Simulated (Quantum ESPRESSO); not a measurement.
**Collinear magnetic orders of BaFeF4 with Quantum ESPRESSO**

Does BaFeF4 prefer parallel or opposed moments?

Main program and level: Quantum ESPRESSO 7.5; LDA with U = 4.5 eV on Fe d (ortho-atomic projectors); plane waves with GBRV 1.5 LDA potentials, no spin-orbit coupling.

## 1. Starting point

The structure is orthorhombic, space group Cmc2_1 (No. 36). The conventional cell has a = 4.240 Å, b = 14.873 Å, c = 5.834 Å, α = 90.00°, β = 90.00°, γ = 90.00°. Ba has 10 F at 2.63 to 3.36 Å nearest. Nearest to Fe lie 6 F at 2.00 to 2.12 Å. Nearest to F lie 2 Fe at 2.12 Å and 2 Ba at 2.84 to 3.36 Å. Nearest to F lie 1 Fe at 2.03 Å and 3 Ba at 2.63 to 3.01 Å. Nearest to F lie 1 Fe at 2.03 Å and 3 Ba at 2.64 to 2.71 Å. Nearest to F lie 2 Fe at 2.00 to 2.12 Å and 2 Ba at 2.86 Å. Farther neighbours and most contacts between anions are not listed.

The cell comes from the Crystallography Open Database.

## 2. Run 1, typed as ferro ++

The signs are those of the starting moments on the seeded atoms, the atoms that are given a moment.

The input, pw.in:

```
&CONTROL
  calculation = 'scf'
  prefix = 'pwscf'
  outdir = './tmp'
  pseudo_dir = './pseudo'
  disk_io = 'nowf'
/
&SYSTEM
  ibrav = 0
  celldm(1) = 8
  nat = 12
  ntyp = 3
  ecutwfc = 40
  ecutrho = 280
  nbnd = 74
  occupations = 'smearing'
  smearing = 'fd'
  degauss = 0.00367493
  nspin = 2
  starting_magnetization(1) = 0
  starting_magnetization(2) = 0.25
  starting_magnetization(3) = 0
/
&ELECTRONS
  conv_thr = 2.4d-08
  electron_maxstep = 150
  mixing_beta = 0.3
/
ATOMIC_SPECIES
Ba    137.3270 ba_lda_v1.uspp.F.UPF
Fe     55.8450 fe_lda_v1.5.uspp.F.UPF
F      18.9984 f_lda_v1.4.uspp.F.UPF
CELL_PARAMETERS alat
   0.5007774230258   -1.7566185407224    0.0000000000000
   0.5007774230258    1.7566185407224    0.0000000000000
   0.0000000000000    0.0000000000000    1.3780827763833
ATOMIC_POSITIONS crystal
Ba      0.1507600000    0.8492400000    0.9600000000
Ba      0.8492400000    0.1507600000    0.4600000000
Fe      0.5864700000    0.4135300000    0.5011600000
Fe      0.4135300000    0.5864700000    0.0011600000
F       0.0799000000    0.9201000000    0.5074000000
F       0.9201000000    0.0799000000    0.0074000000
F       0.6690000000    0.3310000000    0.2236000000
F       0.3310000000    0.6690000000    0.7236000000
F       0.6989000000    0.3011000000    0.6990000000
F       0.3011000000    0.6989000000    0.1990000000
F       0.4689000000    0.5311000000    0.3355000000
F       0.5311000000    0.4689000000    0.8355000000
K_POINTS automatic
6 6 6 0 0 0
HUBBARD {ortho-atomic}
U Fe-3d 4.5000
```

Launch:

```console
$ OMP_NUM_THREADS=1 mpirun -n 4 pw.x -nk 4 -in pw.in > pw.out
```

The log of the run:

```text
Program PWSCF v.7.5 starts

     Message from routine setup:
     using ibrav=0 with symmetry is DISCOURAGED, use correct ibrav instead

     K-points division:     npool     =       4
     Subspace diagonalization in iterative solution of the eigenvalue problem:

     G-vector sticks info
     --------------------
     sticks:   dense  smooth     PW     G-vecs:    dense   smooth      PW
     Sum        2515    1437    461                98329    42401    7709

     Using Slab Decomposition

     bravais-lattice index     =            0
     lattice parameter (alat)  =       8.0000  a.u.
     unit-cell volume          =    1241.3592 (a.u.)^3
     number of atoms/cell      =           12
     number of atomic types    =            3
     number of electrons       =       108.00
     number of Kohn-Sham states=           74
     kinetic-energy cutoff     =      40.0000  Ry
     charge density cutoff     =     280.0000  Ry
     scf convergence threshold =      2.4E-08
     mixing beta               =       0.3000
     number of iterations used =            8  plain     mixing
     Exchange-correlation=  SLA  PZ   NOGX NOGC
                           (   1   1   0   0   0   0   0)
     Hubbard projectors: ortho-atomic
     Hubbard parameters of DFT+U (Dudarev formulation) in eV:
     U(Fe-3d) =  4.5000

     Internal variables: lda_plus_u =T, lda_plus_u_kind = 0

     Internal variables: orbital_resolved =F, hub_pot_fix =F, apply_U = F

     celldm(1)=   8.000000  celldm(2)=   0.000000  celldm(3)=   0.000000
     celldm(4)=   0.000000  celldm(5)=   0.000000  celldm(6)=   0.000000

     crystal axes: (cart. coord. in units of alat)
               a(1) = (   0.500777  -1.756619   0.000000 )
               a(2) = (   0.500777   1.756619   0.000000 )
               a(3) = (   0.000000   0.000000   1.378083 )

     reciprocal axes: (cart. coord. in units 2 pi/alat)
               b(1) = (  0.998448 -0.284638  0.000000 )
               b(2) = (  0.998448  0.284638 -0.000000 )
               b(3) = ( -0.000000  0.000000  0.725646 )

     PseudoPot. # 1 for Ba read from file:
     ba_lda_v1.uspp.F.UPF
     Pseudo is Ultrasoft + core correction, Zval = 10.0
     Generated by new atomic code, or converted to UPF format
     Using radial grid of  907 points,  7 beta functions with:
                l(1) =   0
                l(2) =   0
                l(3) =   1
                l(4) =   1
                l(5) =   2
                l(6) =   2
                l(7) =   3
     Q(r) pseudized with  6 coefficients,  rinner =    1.700   1.700   1.700
                                                       1.700   1.700   1.700
                                                       1.700

     PseudoPot. # 2 for Fe read from file:
     fe_lda_v1.5.uspp.F.UPF
     Pseudo is Ultrasoft + core correction, Zval = 16.0
     Generated by new atomic code, or converted to UPF format
     Using radial grid of  861 points,  6 beta functions with:
                l(1) =   0
                l(2) =   0
                l(3) =   1
                l(4) =   1
                l(5) =   2
                l(6) =   2
     Q(r) pseudized with  8 coefficients,  rinner =    1.000   1.000   1.000
                                                       1.000   1.000

     PseudoPot. # 3 for F  read from file:
     f_lda_v1.4.uspp.F.UPF
     Pseudo is Ultrasoft, Zval =  7.0
     Generated by new atomic code, or converted to UPF format
     Using radial grid of  799 points,  4 beta functions with:
                l(1) =   0
                l(2) =   0
                l(3) =   1
                l(4) =   1
     Q(r) pseudized with  8 coefficients,  rinner =    0.950   0.950   0.950

     atomic species   valence    mass     pseudopotential
     Ba               10.00   137.32700     Ba( 1.00)
     Fe               16.00    55.84500     Fe( 1.00)
     F                 7.00    18.99840     F ( 1.00)

     Starting magnetic structure
     atomic species   magnetization
     Ba              0.000
     Fe              0.250
     F               0.000

      4 Sym. Ops. (no inversion) found ( 2 have fractional translation)

   Cartesian axes

     site n.     atom                  positions (alat units)
         1        Ba     tau(   1) = (   0.5007774   1.2269629   1.3229595  )
         2        Ba     tau(   2) = (   0.5007774  -1.2269629   0.6339181  )
         3        Fe     tau(   3) = (   0.5007774  -0.3037896   0.6906400  )
         4        Fe     tau(   4) = (   0.5007774   0.3037896   0.0015986  )
         5        F      tau(   5) = (   0.5007774   1.4759109   0.6992392  )
         6        F      tau(   6) = (   0.5007774  -1.4759109   0.0101978  )
         7        F      tau(   7) = (   0.5007774  -0.5937371   0.3081393  )
         8        F      tau(   8) = (   0.5007774   0.5937371   0.9971807  )
         9        F      tau(   9) = (   0.5007774  -0.6987829   0.9632799  )
        10        F      tau(  10) = (   0.5007774   0.6987829   0.2742385  )
        11        F      tau(  11) = (   0.5007774   0.1092617   0.4623468  )
        12        F      tau(  12) = (   0.5007774  -0.1092617   1.1513882  )

     number of k points=    52  Fermi-Dirac smearing, width (Ry)=  0.0037
                       cart. coord. in units 2pi/alat
        k(    1) = (   0.0000000   0.0000000   0.0000000), wk =   0.0046296
        k(    2) = (   0.0000000   0.0000000   0.1209410), wk =   0.0092593
        k(    3) = (   0.0000000   0.0000000   0.2418819), wk =   0.0092593
        k(    4) = (   0.0000000   0.0000000  -0.3628229), wk =   0.0046296
        k(    5) = (   0.1664079   0.0474396   0.0000000), wk =   0.0185185
        [... 47 further k-points ...]

     Dense  grid:    98329 G-vectors     FFT dimensions: (  80,  80,  60)

     Smooth grid:    42401 G-vectors     FFT dimensions: (  60,  60,  48)

     Check: negative core charge=   -0.000017
     Generating pointlists ...
     new r_m :   0.2566 (alat units)  2.0525 (a.u.) for type    1
     new r_m :   0.1947 (alat units)  1.5574 (a.u.) for type    2
     new r_m :   0.1947 (alat units)  1.5574 (a.u.) for type    3

     Initial potential from superposition of free atoms

     starting charge     105.9746, renormalised to     108.0000

     negative rho (up, down):  1.007E-01 1.007E-01

     STARTING HUBBARD OCCUPATIONS:

     =================== HUBBARD OCCUPATIONS ===================
     ------------------------ ATOM    3 ------------------------
     Tr[ns(  3)] (up, down, total) =   5.00000  0.00000  5.00000
     Atomic magnetic moment for atom   3 =   5.00000
     [... lines left out ...]
     ------------------------ ATOM    4 ------------------------
     Tr[ns(  4)] (up, down, total) =   5.00000  0.00000  5.00000
     Atomic magnetic moment for atom   4 =   5.00000
     [... lines left out ...]
     Number of occupied Hubbard levels =   10.0000

     Atomic wfc used for Hubbard projectors are orthogonalized

     Starting wfcs are   84 randomized atomic wfcs

     Self-consistent Calculation

     iteration #  1     ecut=    40.00 Ry     beta= 0.30
     Davidson diagonalization with overlap
     ethr =  1.00E-02,  avg # of iterations =  3.5

     =================== HUBBARD OCCUPATIONS ===================
     ------------------------ ATOM    3 ------------------------
     Tr[ns(  3)] (up, down, total) =   4.98246  1.22920  6.21167
     Atomic magnetic moment for atom   3 =   3.75326
     [... lines left out ...]
     ------------------------ ATOM    4 ------------------------
     Tr[ns(  4)] (up, down, total) =   4.98246  1.22920  6.21167
     Atomic magnetic moment for atom   4 =   3.75326
     [... lines left out ...]
     Number of occupied Hubbard levels =   12.4233

     Threshold (ethr) on eigenvalues was too large:
     Diagonalizing with lowered threshold

     Davidson diagonalization with overlap
     ethr =  4.42E-04,  avg # of iterations =  3.4

     negative rho (up, down):  9.758E-02 9.758E-02

     total energy              =   -1030.68040883 Ry
     estimated scf accuracy    <       0.47239304 Ry

     total magnetization       =     8.00 Bohr mag/cell
     absolute magnetization    =     8.01 Bohr mag/cell

     iteration #  2     ecut=    40.00 Ry     beta= 0.30
     Davidson diagonalization with overlap
     ethr =  4.37E-04,  avg # of iterations =  4.4

     negative rho (up, down):  9.613E-02 9.612E-02

     total energy              =   -1030.80067491 Ry
     estimated scf accuracy    <       0.28768163 Ry

     total magnetization       =     8.00 Bohr mag/cell
     absolute magnetization    =     8.02 Bohr mag/cell

     iteration #  3     ecut=    40.00 Ry     beta= 0.30
     Davidson diagonalization with overlap
     ethr =  2.66E-04,  avg # of iterations =  3.3

     negative rho (up, down):  9.351E-02 9.353E-02

     total energy              =   -1030.85246352 Ry
     estimated scf accuracy    <       0.15795236 Ry

     total magnetization       =     8.00 Bohr mag/cell
     absolute magnetization    =     8.02 Bohr mag/cell

     [... further iterations left out ...]

     iteration # 21     ecut=    40.00 Ry     beta= 0.30
     Davidson diagonalization with overlap
     ethr =  2.30E-09,  avg # of iterations =  4.0

     negative rho (up, down):  9.219E-02 9.221E-02

     total energy              =   -1030.86735123 Ry
     estimated scf accuracy    <       0.00001887 Ry

     total magnetization       =     8.00 Bohr mag/cell
     absolute magnetization    =     8.03 Bohr mag/cell

     iteration # 22     ecut=    40.00 Ry     beta= 0.30
     Davidson diagonalization with overlap
     ethr =  2.30E-09,  avg # of iterations =  3.5

     negative rho (up, down):  9.219E-02 9.221E-02

     total energy              =   -1030.86750898 Ry
     estimated scf accuracy    <       0.00000085 Ry

     total magnetization       =     8.00 Bohr mag/cell
     absolute magnetization    =     8.03 Bohr mag/cell

     iteration # 23     ecut=    40.00 Ry     beta= 0.30
     Davidson diagonalization with overlap
     ethr =  7.85E-10,  avg # of iterations =  3.3

     negative rho (up, down):  9.219E-02 9.221E-02

     total energy              =   -1030.86751583 Ry
     estimated scf accuracy    <       0.00000012 Ry

     total magnetization       =     8.00 Bohr mag/cell
     absolute magnetization    =     8.03 Bohr mag/cell

     iteration # 24     ecut=    40.00 Ry     beta= 0.30
     Davidson diagonalization with overlap
     ethr =  1.07E-10,  avg # of iterations =  3.5

     negative rho (up, down):  9.219E-02 9.221E-02

     Magnetic moment per site  (integrated on atomic sphere of radius R)
     atom   1 (R=0.257)  charge=  6.2602  magn=  0.0006
     atom   2 (R=0.257)  charge=  6.2602  magn=  0.0006
     atom   3 (R=0.195)  charge= 13.1857  magn=  3.4200
     atom   4 (R=0.195)  charge= 13.1857  magn=  3.4200
     atom   5 (R=0.195)  charge=  6.4641  magn=  0.0489
     atom   6 (R=0.195)  charge=  6.4641  magn=  0.0489
     atom   7 (R=0.195)  charge=  6.4811  magn=  0.0335
     atom   8 (R=0.195)  charge=  6.4811  magn=  0.0335
     atom   9 (R=0.195)  charge=  6.4893  magn=  0.0373
     atom  10 (R=0.195)  charge=  6.4893  magn=  0.0373
     atom  11 (R=0.195)  charge=  6.4909  magn=  0.0599
     atom  12 (R=0.195)  charge=  6.4909  magn=  0.0599

     End of self-consistent calculation

     =================== HUBBARD OCCUPATIONS ===================
     ------------------------ ATOM    3 ------------------------
     Tr[ns(  3)] (up, down, total) =   4.96248  1.16680  6.12928
     Atomic magnetic moment for atom   3 =   3.79568
     [... lines left out ...]
     ------------------------ ATOM    4 ------------------------
     Tr[ns(  4)] (up, down, total) =   4.96248  1.16680  6.12928
     Atomic magnetic moment for atom   4 =   3.79568
     [... lines left out ...]
     Number of occupied Hubbard levels =   12.2586

     Number of k-points >= 100: set verbosity='high' to print the bands.

     the Fermi energy is     8.2025 ev

!    total energy              =   -1030.86752180 Ry
     estimated scf accuracy    <          3.1E-09 Ry
     smearing contrib. (-TS)   =      -0.00000000 Ry
     internal energy E=F+TS    =   -1030.86752180 Ry

     The total energy is F=E-TS. E is the sum of the following terms:
     one-electron contribution =    -649.65841287 Ry
     hartree contribution      =     379.58456919 Ry
     xc contribution           =    -186.80390876 Ry
     ewald contribution        =    -574.07218331 Ry
     Hubbard energy            =       0.08241396 Ry

     total magnetization       =     8.00 Bohr mag/cell
     absolute magnetization    =     8.03 Bohr mag/cell

     convergence has been achieved in  24 iterations

=------------------------------------------------------------------------------=
   JOB DONE.
=------------------------------------------------------------------------------=
```

Run time: 8.7 min. Hardware: 4 MPI ranks of Intel Xeon Platinum 8488C (Sapphire Rapids), shared host; peak memory 1.9 GiB; 35 min of CPU time.

Spin moment in the atom's sphere by atom:

```tsv
atom	spin moment in the atom's sphere (μB)
Ba1	0.00
Ba2	0.00
Fe3	3.42
Fe4	3.42
F5	0.05
F6	0.05
F7	0.03
F8	0.03
F9	0.04
F10	0.04
F11	0.06
F12	0.06
```

This step gave:

```
smearing term TS       : 2.91e-13 eV
magnetization          : 8 μB
absolute magnetization : 8.026 μB
final state            : ferromagnetic
```

Spin density in the bc plane of the conventional cell at fractional x = 0.000, with atoms of Ba and Fe and F within 0.2 Å of it.

Values in e/Å³, 9 rows by 16 columns, each cell a mean:
```
0.0 0.0 0.0 0.0 0.0 0.0 0.0 0.0 0.3 3.1 0.2 0.0 0.0 0.0 0.0 0.0
0.0 0.0 0.0 0.0 0.0 0.0 0.0 0.1 0.0 0.1 0.0 0.0 0.0 0.0 0.0 0.0
0.0 0.0 0.0 0.0 0.0 0.0 0.0 0.0 0.0 0.0 0.1 0.0 0.0 0.0 0.0 0.0
0.0 0.0 0.0 0.0 0.0 0.1 1.6 0.4 0.0 0.0 0.0 0.0 0.0 0.0 0.0 0.0
0.0 0.0 0.0 0.0 0.0 0.1 5.3 1.3 0.0 0.0 0.0 0.0 0.0 0.0 0.1 0.0
0.0 0.0 0.0 0.0 0.0 0.0 0.6 0.2 0.1 0.0 0.0 0.0 0.0 0.0 0.0 0.0
0.0 0.0 0.0 0.0 0.0 0.1 0.0 0.0 0.1 0.0 0.0 0.0 0.0 0.0 0.0 0.0
0.0 0.0 0.0 0.0 0.0 0.0 0.0 0.0 0.1 0.3 0.0 0.0 0.0 0.0 0.0 0.0
0.0 0.1 0.0 0.0 0.0 0.0 0.0 0.0 0.5 4.8 0.3 0.0 0.0 0.0 0.0 0.0
```
Columns run along b (14.9 Å), rows up along c (5.8 Å), edges of the conventional cell, whose origin can differ from the input's. Atoms in or near the plane, at fractional coordinates: Ba at (0.85, 0.96), Ba at (0.15, 0.46), Fe at (0.41, 0.50), Fe at (0.59, 0.00), F at (0.92, 0.51), F at (0.08, 0.01), F at (0.33, 0.22), F at (0.67, 0.72), F at (0.30, 0.70), F at (0.70, 0.20), F at (0.53, 0.34), F at (0.47, 0.84).

Valence density in the bc plane of the conventional cell at fractional x = 0.000, with atoms of Ba and Fe and F within 0.2 Å of it. It is the smooth field of the valence electrons, not physical close to the nuclei.

Ten steps, logarithmic in the rise over the least value, from '0' (-1 e/Å³) to '9' (23 e/Å³), each cell a mean:
```
446775433333333334455447996444444551255433
444554433334444344577545664444444454454433
344444333344444444688644444555444455544433
333333333445765444577544445786444444444433
333344444446886444444443445787443344444443
333444444446775444444433344665443333444444
334445554444554468754433344444433334457654
434455445444444589964444434444333334468864
334454045444444589854454443333333334467754
334455455444444456544676443444433333445544
333445554444455544445787544444443333344443
333444444444578644444676444467644333333333
334444443344588644344444444578754444443333
344444433334566544334444444467654444444333
446764433334444443333446875445544455554433
457875433333344433444448997444444554454433
```
Columns run along b (14.9 Å), rows up along c (5.8 Å), edges of the conventional cell, whose origin can differ from the input's. Atoms in or near the plane, at fractional coordinates: Ba at (0.85, 0.96), Ba at (0.15, 0.46), Fe at (0.41, 0.50), Fe at (0.59, 0.00), F at (0.92, 0.51), F at (0.08, 0.01), F at (0.33, 0.22), F at (0.67, 0.72), F at (0.30, 0.70), F at (0.70, 0.20), F at (0.53, 0.34), F at (0.47, 0.84).

(Part 1 of 2 ends here.)

[Logs and program files are shortened in this print: banners, set-up blocks, solver, clock and traceback lines can be left out without a mark of their own.]

[Logs are printed without paths, hosts, clocks, repeated set-up lines and the standing remarks that a program may print on its own settings, such as how far it seeks lower states.]

[Hosts, paths, dates, database ids (printed as entryN), source tags and the programs' standing remarks are cut or masked in the printed files.]

[Where a cell is said to come from a database of computed structures, the database is the Materials Project.]
